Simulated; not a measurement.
# Tc of Al (Fm-3m) from its phonons

Wanted: λ, ω_log and Tc of Al (Fm-3m). The cell shown first is a relaxed one, from steps not shown here.

Program: an electronic-structure code. Level of theory: DFT PBE, scalar-relativistic, plane waves, PseudoDojo norm-conserving pseudopotentials, in the first sound run; inputs show where later runs differ. Results are calculated unless marked as measured.

## Step 1: The cell after earlier relaxation steps

The structure is cubic, space group Fm-3m (No. 225). The conventional cell has a = 4.040 Å, b = 4.040 Å, c = 4.040 Å, α = 90.00°, β = 90.00°, γ = 90.00°. Nearest to Al lie 12 Al at 2.86 Å.

## Step 2: Coupling and resistivity: PseudoDojo files

The run that gives the couplings also evaluates McMillan's and Allen and Dynes's formulas and, where asked, the Eliashberg equations, over a range of μ*.

Input file input.yaml:

```yaml
crystal:
  lattice:
    - [0.0, 2.0200826596, 2.0200826596]
    - [2.0200826596, 0.0, 2.0200826596]
    - [2.0200826596, 2.0200826596, 0.0]
  atoms:
    - { symbol: Al, position: [0.0, 0.0, 0.0] }
kpoints:
  mp_grid: { grid: [12, 12, 12] }
hamiltonian:
  xc: pbe
  pseudopotentials: { kind: nc, accuracy: standard }
scf:
  occupations: { method: methfessel_paxton, width: 0.2 }
output:
  eigenvalues: true
phonons:
  method: dfpt
  qmesh: [4, 4, 4]
  temperatures: { t_max: 1000, t_step: 50 }
  qpath:
    path:
      - [[0.0, 0.0, 0.0], [0.5, 0.0, 0.5], [0.625, 0.25, 0.625]]
      - [[0.375, 0.375, 0.75], [0.0, 0.0, 0.0], [0.5, 0.5, 0.5], [0.5, 0.25, 0.75], [0.5, 0.0, 0.5]]
    npoints: 6
  electrical_resistivity:
    mesh: [20, 20, 20]
    temperatures: [20.0, 50.0, 80.0, 100.0, 150.0, 200.0, 273.0, 300.0, 400.0, 500.0, 600.0, 800.0]
  superconductivity: { mesh: [20, 20, 20], eliashberg_equations: false }
```

Launch:

```console
$ dft run input.yaml --threads 16 --pin off --max-ram 92160MiB --backend cuda --events-out ev --progress --plain --runs-dir out --max-vram 78GiB
```

Numbers of over 12 decimals in the logs are rounded to 6 here.

Log:

```text
Engine: dft, aarch64-unknown-linux-gnu
Pseudopotentials: kind: nc
Pseudopotential: Al, nc, valence charge 3, recommended cutoff 544.227725 eV (normal), Al.nc.paw (PseudoDojo's, or run here from an input of PseudoDojo's; its table is named by hamiltonian.pseudopotentials.accuracy)
Functional definition: PBE
  parameter kappa = 0.804
  parameter beta = 0.066725
  exchange = pbe_x(kappa = kappa, mu = beta*pi^2/3)
  correlation = pbe_c(beta = beta)
[...]
Crystal: 1 atoms, lattice volume = 16.487 Å³
Basis set: ecut = 544.227725 eV, 531 PW (Γ), exchange–correlation on 48×48×48 points (8 copies of the dense FFT grid, shifted against one another)
Bands: 6, of which v1, the nominal top of the filled ones, is band 2 counted from 1 (1 counted from 0)
Symmetry: 48 space group operations
k-points: 72 of 1728
Non-local potential: Al, projectors of the file, l = 0: 2, l = 1: 2, l = 2: 2
Initial density: superposition of atomic densities (chi_scale 0.1, normalization cell)
Initial wavefunctions: pseudopotential atomic-orbital guess
[...]
Functional: x = pbe(κ = 0.804, μ = 0.219515), c = pbe(β = 0.066725)
SCF iter   1: F=—  HF=-63.092999 eV  |F-HF|=—  |Δ(HF+E_count)|=         —  Δρ=2.18e-2  dr2=7.76e-2  ethr=3.10e-3  ⟨swp⟩=4.1  Hψ=3702  notcnv=0
preconditioner: auto → none  [insulator: Δε(μ)=0.172 eV  Ē_g=13.255 eV  σ=0.200 eV  W_gap=0.65  n_scr=0 (ndim 8)  ℏωp=15.8 eV  f_vac=0.000  D(μ)=0.45/eV (n_scr^D=0)  ε∞_Penn≈2.4]
SCF iter   2: F=—  HF=-63.076995 eV  |F-HF|=—  |Δ(HF+E_count)|=   1.60e-2  S|Δr|=    0.00e0  Δρ=1.04e-2  dr2=1.74e-2  ethr=2.59e-3  ⟨swp⟩=1.0  Hψ=1008  notcnv=0
[...]
SCF iter   6: F=-63.072342 eV  HF=-63.072342 eV  |F-HF|=4.56e-12  |Δ(HF+E_count)|=  3.79e-10  S|Δr|=    0.00e0  Δρ=2.42e-7  dr2=2.75e-12  ethr=1.00e-12  ⟨swp⟩=5.9  Hψ=3287  notcnv=0
SCF 1 converged in 6 iterations: F = -63.072342 eV  dr2 = 2.75e-12
[...]
NSCF: frozen V_eff on 72 k-points, pencils in batches of 32, up to order 24
[...]
NSCF: frozen V_eff on 72 k-points
[...]
DFPT response loops at q = (0, 0, 0) (fractional): preconditioner auto → Kerker (q_TF=auto, 2.054 Å⁻¹) (partly filled bands, converged f_vac=0.000); β = 1.00, the filter's whole step (`scf.mixing.beta` (0.50) is not read by the response loops under this deck's `scf.mixing.preconditioner`; to damp them name `kerker` or `kerker_dos`, under which they read `scf.mixing.beta`, and type it under 1.00, their step now; both keys bind the ground state too); Anderson in place of MSR1; while a model of the screening serves, it and β = 1 on shorter waves in the place of filter and β
[...]
NSCF: frozen V_eff on 72 k-points
[...]
DFPT response loops at q = (0, 0, 0.25) (fractional): mixed as the last ones told, above
[...]
DFPT response loops at q = (0, 0, -0.5) (fractional): mixed as the last ones told, above
[...]
DFPT response loops at q = (0, 0.25, 0.25) (fractional): mixed as the last ones told, above
[...]
DFPT response loops at q = (0, 0.25, -0.5) (fractional): mixed as the last ones told, above
[...]
DFPT response loops at q = (0, 0.25, -0.25) (fractional): mixed as the last ones told, above
[...]
DFPT response loops at q = (0, -0.5, -0.5) (fractional): mixed as the last ones told, above
[...]
DFPT response loops at q = (0.25, -0.5, -0.25) (fractional): mixed as the last ones told, above
[...]
SCF iter   1: F=—  HF=-63.092999 eV  |F-HF|=—  |Δ(HF+E_count)|=         —  Δρ=2.18e-2  dr2=7.76e-2  ethr=3.10e-3  ⟨swp⟩=4.1  Hψ=3702  notcnv=0
SCF iter   2: F=—  HF=-63.076995 eV  |F-HF|=—  |Δ(HF+E_count)|=   1.60e-2  S|Δr|=    0.00e0  Δρ=1.04e-2  dr2=1.74e-2  ethr=2.59e-3  ⟨swp⟩=1.0  Hψ=1008  notcnv=0
SCF iter   3: F=—  HF=-63.072321 eV  |F-HF|=—  |Δ(HF+E_count)|=   4.67e-3  S|Δr|=    0.00e0  Δρ=1.73e-4  dr2=4.80e-6  ethr=5.81e-4  ⟨swp⟩=1.0  Hψ=432  notcnv=0
SCF iter   4: F=—  HF=-63.072341 eV  |F-HF|=—  |Δ(HF+E_count)|=   2.05e-5  S|Δr|=    0.00e0  Δρ=2.24e-5  dr2=4.23e-8  ethr=1.60e-7  ⟨swp⟩=2.5  Hψ=587  notcnv=0
SCF iter   5: F=—  HF=-63.072342 eV  |F-HF|=—  |Δ(HF+E_count)|=   2.73e-7  S|Δr|=    0.00e0  Δρ=2.97e-6  dr2=8.27e-10  ethr=1.41e-9  ⟨swp⟩=2.0  Hψ=534  notcnv=0
[...]
SCF 2 converged in 6 iterations: F = -63.072342 eV  dr2 = 2.75e-12
[...]
SCF converged after 6 iterations
[...]
Hall coefficient in a weak field at 50 K (a third of the trace): -3.341e-11 m³/C (as a tensor it moves by 8.0 % between the two finest meshes); by each state's relaxation time: -4.082e-11 m³/C; by a constant relaxation time: -1.795e-11 m³/C
  mean free path at 80 K (of a tensor a third of its trace): 276 nm by what each carries, 221 by the Fermi surface alone
  Hall coefficient in a weak field at 80 K (a third of the trace): -2.801e-11 m³/C (as a tensor it moves by 5.7 % between the two finest meshes); by each state's relaxation time: -3.396e-11 m³/C; by a constant relaxation time: -1.802e-11 m³/C
  mean free path at 100 K (of a tensor a third of its trace): 144 nm by what each carries, 123 by the Fermi surface alone
  Hall coefficient in a weak field at 100 K (a third of the trace): -2.841e-11 m³/C (as a tensor it moves by 4.7 % between the two finest meshes); by each state's relaxation time: -3.468e-11 m³/C; by a constant relaxation time: -1.804e-11 m³/C
  mean free path at 150 K (of a tensor a third of its trace): 59.9 nm by what each carries, 54.9 by the Fermi surface alone
  Hall coefficient in a weak field at 150 K (a third of the trace): -2.991e-11 m³/C (as a tensor it moves by 4.3 % between the two finest meshes); by each state's relaxation time: -3.638e-11 m³/C; by a constant relaxation time: -1.800e-11 m³/C
  mean free path at 200 K (of a tensor a third of its trace): 37.7 nm by what each carries, 35.3 by the Fermi surface alone
  Hall coefficient in a weak field at 200 K (a third of the trace): -3.063e-11 m³/C (as a tensor it moves by 4.1 % between the two finest meshes); by each state's relaxation time: -3.695e-11 m³/C; by a constant relaxation time: -1.790e-11 m³/C
  mean free path at 273 K (of a tensor a third of its trace): 24.8 nm by what each carries, 23.5 by the Fermi surface alone
  Hall coefficient in a weak field at 273 K (a third of the trace): -3.101e-11 m³/C (as a tensor it moves by 3.8 % between the two finest meshes); by each state's relaxation time: -3.715e-11 m³/C; by a constant relaxation time: -1.773e-11 m³/C
  mean free path at 300 K (of a tensor a third of its trace): 22.1 nm by what each carries, 21.0 by the Fermi surface alone
  Hall coefficient in a weak field at 300 K (a third of the trace): -3.105e-11 m³/C (as a tensor it moves by 3.7 % between the two finest meshes); by each state's relaxation time: -3.716e-11 m³/C; by a constant relaxation time: -1.768e-11 m³/C
  mean free path at 400 K (of a tensor a third of its trace): 15.8 nm by what each carries, 15.1 by the Fermi surface alone
  Hall coefficient in a weak field at 400 K (a third of the trace): -3.101e-11 m³/C (as a tensor it moves by 3.5 % between the two finest meshes); by each state's relaxation time: -3.705e-11 m³/C; by a constant relaxation time: -1.745e-11 m³/C
  mean free path at 500 K (of a tensor a third of its trace): 12.4 nm by what each carries, 11.9 by the Fermi surface alone
  Hall coefficient in a weak field at 500 K (a third of the trace): -3.083e-11 m³/C (as a tensor it moves by 3.3 % between the two finest meshes); by each state's relaxation time: -3.682e-11 m³/C; by a constant relaxation time: -1.723e-11 m³/C
  mean free path at 600 K (of a tensor a third of its trace): 10.2 nm by what each carries, 9.77 by the Fermi surface alone
  Hall coefficient in a weak field at 600 K (a third of the trace): -3.058e-11 m³/C (as a tensor it moves by 3.2 % between the two finest meshes); by each state's relaxation time: -3.653e-11 m³/C; by a constant relaxation time: -1.700e-11 m³/C
  mean free path at 800 K (of a tensor a third of its trace): 7.56 nm by what each carries, 7.25 by the Fermi surface alone
  Hall coefficient in a weak field at 800 K (a third of the trace): -3.000e-11 m³/C (as a tensor it moves by 3.2 % between the two finest meshes); by each state's relaxation time: -3.586e-11 m³/C; by a constant relaxation time: -1.656e-11 m³/C
  the resistivity times a path that all electrons share, by the Fermi surface of the deck's mesh alone (a third of the trace): 5.094e-16 Ω·m²
  not converged in the mesh (λ; λ_tr; the resistivity at 20 K by 18.59 %; the resistivity at 50 K by 3.78 %; the resistivity at 80 K by 6.43 %; the resistivity at 100 K by 7.61 %; the resistivity at 150 K by 9.23 %; the resistivity at 200 K by 9.90 %; the resistivity at 273 K by 10.28 %; the resistivity at 300 K by 10.34 %; the resistivity at 400 K by 10.41 %; the resistivity at 500 K by 10.35 %; the resistivity at 6 [...]
  vibrations of 64 cells: unjudged by the run; compare a larger repeat
  the changes of the potential over all sites missed a rigid shift's by 0.00 % (the site terms' by 0.00 %)
  at the force constants' own smearing the fine mesh and the k-points of their solves give squared frequencies that differ by 19.0 % of the larger at the most, at (0, 0, -0.5)
--- Superconductivity: potentials and phonons of a 4×4×4 supercell ---
  pairing by harmonic phonons, in the closed forms alone; spin fluctuations are left out, and so is spin–orbit coupling
           mesh         λ    ħω_log (meV)  μ* declared at (meV)
       20×20×20    0.4257          24.659               27.959
       10×10×10    0.4497          25.241               28.119
          5×5×5    0.4725          26.435               28.568
  λ by the species' shares of the modes' patterns: Al 0.4257
  transition temperature on the deck's mesh (K), isotropic and anisotropic, restricted to the Fermi surface (FSR) and over the full bandwidth (FBW), and the last with the density of states resolved in a narrower window:
        μ*   McMillan   Allen–Dynes      iso. FSR      iso. FBW    aniso. FSR    aniso. FBW  narrow window
      0.08      2.476         2.521             -             -             -             -              -
      0.10      1.683         1.711             -             -             -             -              -
      0.12      1.066         1.082             -             -             -             -              -
      0.13      0.821         0.833             -             -             -             -              -
      0.14      0.615         0.624             -             -             -             -              -
      0.16      0.313         0.318             -             -             -             -              -
      0.20      0.045         0.046             -             -             -             -              -
  not judged without the Eliashberg equations: between neighbouring meshes, the two finest first, λ moves by 5.63 % and 5.06 %
  vibrations of 64 cells: unjudged by the run; compare a larger repeat
  the changes of the potential over all sites missed a rigid shift's by 0.00 % (the site terms' by 0.00 %)
  at the force constants' own smearing the fine mesh and the k-points of their solves give squared frequencies that differ by 19.0 % of the larger at the most, at (0, 0, -0.5)
```

Elapsed: 17 s, on 1 × NVIDIA GB200 with 16 threads of Arm Neoverse V2, shared host; peak memory 2.3 GiB; 2.5 min of CPU time.

The column dr2 measures how far the density is from self-consistency, as an energy; F and HF (Harris–Foulkes) agree once it is small.

This step gave:

```yaml
volume_per_atom: 16.49 Å³/atom
metallic_on_mesh: yes
gap_on_the_k_mesh: 0 eV
zero_point_energy: 0.03863 eV/cell
share_of_imaginary_modes_in_the_plain_interpolation_between_solved_wavevectors: 0
highest_frequency_solved_or_plainly_interpolated: 343.4 cm⁻¹
debye_temperature_second_moment: 403 K
resistivity_at_300_k: 2.429 μΩ cm
coupling_constant_lambda: 0.4257
density_of_states_at_the_fermi_level: 0.197 states/eV a spin and cell
log_mean_phonon_energy_omega_log: 24.66 meV
transport_coupling_constant_lambda_tr: 0.346, 0.346, 0.346 (xx, yy, zz)
drude_plasma_energy: 12.48, 12.48, 12.48 eV (xx, yy, zz)
resistivity_times_mean_free_path: 5.094, 5.094, 5.094 × 10⁻¹⁶ Ω m² (xx, yy, zz)
second_moment_phonon_energy_omega: 27.96 meV
coupling_lambda_by_branch: 0.0942, 0.123, 0.208 (branches by rank of frequency)
```

Transition temperatures:

| μ* | McMillan Tc (K) | Allen–Dynes Tc (K) |
| --- | --- | --- |
| 0.08 | 2.48 | 2.52 |
| 0.1 | 1.68 | 1.71 |
| 0.12 | 1.07 | 1.08 |
| 0.13 | 0.821 | 0.833 |
| 0.14 | 0.615 | 0.624 |
| 0.16 | 0.313 | 0.318 |
| 0.2 | 0.0451 | 0.0456 |

## Step 3: Coupling and resistivity: finite displacements

Finite displacements in a supercell are the other road to force constants and couplings; here with the base functional.

This step: DFT PBE, scalar-relativistic, plane waves, PAW; PAW set soft_1.

Changes to input.yaml since step 2:

```diff
@@ -2,5 +2,5 @@
   lattice:
-    - [0.0, 2.0200826596, 2.0200826596]
-    - [2.0200826596, 0.0, 2.0200826596]
-    - [2.0200826596, 2.0200826596, 0.0]
+    - [0.0, 2.0218963039, 2.0218963039]
+    - [2.0218963039, 0.0, 2.0218963039]
+    - [2.0218963039, 2.0218963039, 0.0]
   atoms:
@@ -11,3 +11,3 @@
   xc: pbe
-  pseudopotentials: { kind: nc, accuracy: standard }
+  pseudopotentials: { kind: paw, paw: { folder: soft_1 } }
 scf:
@@ -17,4 +17,4 @@
 phonons:
-  method: dfpt
-  qmesh: [4, 4, 4]
+  method: fd
+  supercell: [4, 4, 4]
   temperatures: { t_max: 1000, t_step: 50 }
```

Log:

```text
[...]
Crystal: 64 atoms, lattice volume = 1058.002 Å³
Basis set: ecut = 420 eV, 20539 PW (Γ), exchange–correlation on 160×160×160 points (8 copies of the dense FFT grid, shifted against one another)
Bands: 384, of which v1, the nominal top of the filled ones, is band 96 counted from 1 (95 counted from 0)
Symmetry: 3072 space group operations
k-points: 4 of 27
[...]
SCF iter   1: F=—  HF=-34400.673998 eV  |F-HF|=—  |Δ(HF+E_count)|=         —  Δρ=7.07e-8  dr2=2.13e-11  ethr=1.00e-12  ⟨swp⟩=3.0  Hψ=3008  notcnv=0  defer=1
[...]
SCF iter   2: F=-34400.673998 eV  HF=-34400.673998 eV  |F-HF|=1.46e-11  |Δ(HF+E_count)|=  2.18e-11  S|Δr|=    0.00e0  Δρ=3.98e-8  dr2=7.08e-12  ethr=1.00e-12  ⟨swp⟩=6.8  Hψ=3488  notcnv=0
SCF 1 converged in 2 iterations: F = -34400.673998 eV  dr2 = 7.08e-12
[...]
Symmetry: 8 space group operations
k-points: 6 of 27 (time reversal used)
[...]
iter 1 solved again at ethr=7.45e-9 eV; its pass at ethr=3.10e-3 eV (dr2=1.43e-5 eV) is discarded
[...]
SCF iter   2: F=—  HF=-34400.673984 eV  |F-HF|=—  |Δ(HF+E_count)|=   6.20e-4  S|Δr|=    0.00e0  Δρ=6.95e-6  dr2=9.32e-7  ethr=7.45e-9  ⟨swp⟩=2.0  Hψ=1062  notcnv=0  defer=6
[...]
SCF iter   7: F=-34400.673984 eV  HF=-34400.673984 eV  |F-HF|=0.00e0  |Δ(HF+E_count)|=  1.46e-11  S|Δr|=    0.00e0  Δρ=1.17e-8  dr2=1.80e-12  ethr=1.00e-12  ⟨swp⟩=3.0  Hψ=4197  notcnv=0
SCF 2 converged in 7 iterations: F = -34400.673984 eV  dr2 = 1.80e-12
[...]
Crystal: 1 atoms, lattice volume = 16.531 Å³
Basis set: ecut = 420 eV, 331 PW (Γ), exchange–correlation on 40×40×40 points (8 copies of the dense FFT grid, shifted against one another)
Bands: 6, of which v1, the nominal top of the filled ones, is band 2 counted from 1 (1 counted from 0)
[...]
SCF iter   1: F=—  HF=-537.543513 eV  |F-HF|=—  |Δ(HF+E_count)|=         —  Δρ=2.25e-2  dr2=8.84e-2  ethr=3.10e-3  ⟨swp⟩=3.8  Hψ=3593  notcnv=0
[...]
SCF iter   2: F=—  HF=-537.521482 eV  |F-HF|=—  |Δ(HF+E_count)|=   2.20e-2  S|Δr|=    0.00e0  Δρ=1.09e-2  dr2=2.07e-2  ethr=2.95e-3  ⟨swp⟩=1.2  Hψ=1027  notcnv=0
[...]
SCF iter   5: F=—  HF=-537.510531 eV  |F-HF|=—  |Δ(HF+E_count)|=   4.21e-6  S|Δr|=    0.00e0  Δρ=1.53e-6  dr2=1.86e-10  ethr=2.00e-9  ⟨swp⟩=1.1  Hψ=437  notcnv=0
[...]
SCF 3 converged in 6 iterations: F = -537.510531 eV  dr2 = 4.81e-13
[...]
SCF converged after 2 iterations
[...]
vibrations of 64 cells: unjudged by the run; compare a larger repeat
[...]
--- Superconductivity: potentials and phonons of a 4×4×4 supercell ---
[...]
mesh         λ    ħω_log (meV)  μ* declared at (meV)
       20×20×20    0.4337          24.515               27.774
       10×10×10    0.4574          25.092               27.934
          5×5×5    0.4824          26.266               28.374
  λ by the species' shares of the modes' patterns: Al 0.4337
[...]
0.08      2.663         2.714             -             -             -             -              -
      0.10      1.837         1.869             -             -             -             -              -
      0.12      1.185         1.204             -             -             -             -              -
      0.13      0.923         0.937             -             -             -             -              -
      0.14      0.701         0.711             -             -             -             -              -
      0.16      0.369         0.374             -             -             -             -              -
      0.20      0.060         0.060             -             -             -             -              -
[...]
vibrations of 64 cells: unjudged by the run; compare a larger repeat
[...]
```

It took 18 s on 1 × NVIDIA GB200 with 16 threads; peak memory 2.3 GiB; 2.5 min of CPU time.

Numbers from this step:

```
volume per atom                                   : 16.53 Å³/atom
zero-point energy                                 : 0.03831 eV/cell
highest frequency, solved or plainly interpolated : 341.7 cm⁻¹
Debye temperature (second moment)                 : 399 K
resistivity at 300 K                              : 2.468 μΩ cm
coupling constant λ                               : 0.4337
density of states at the Fermi level              : 0.1979 states/eV a spin and cell
log mean phonon energy ħω_log                     : 24.52 meV
transport coupling constant λ_tr                  : 0.3509, 0.3509, 0.3509 (xx, yy, zz)
resistivity times mean free path                  : 5.089, 5.089, 5.089 × 10⁻¹⁶ Ω m² (xx, yy, zz)
second-moment phonon energy ħω₂                   : 27.77 meV
coupling λ by branch                              : 0.0955, 0.125, 0.213 (branches by rank of frequency)
```

Transition temperatures:

| μ* | McMillan Tc (K) | Allen–Dynes Tc (K) |
| --- | --- | --- |
| 0.08 | 2.66 | 2.71 |
| 0.1 | 1.84 | 1.87 |
| 0.12 | 1.19 | 1.2 |
| 0.13 | 0.923 | 0.937 |
| 0.14 | 0.701 | 0.711 |
| 0.16 | 0.369 | 0.374 |
| 0.2 | 0.0596 | 0.0603 |

(Part 1 of 2 ends here.)

[Logs are printed without paths, hosts, clocks, repeated set-up lines and the standing remarks that a program may print on its own settings, such as how far it seeks lower states.]

[Hosts, paths, dates, database ids (printed as entryN), source tags and the programs' standing remarks are cut or masked in the printed files.]
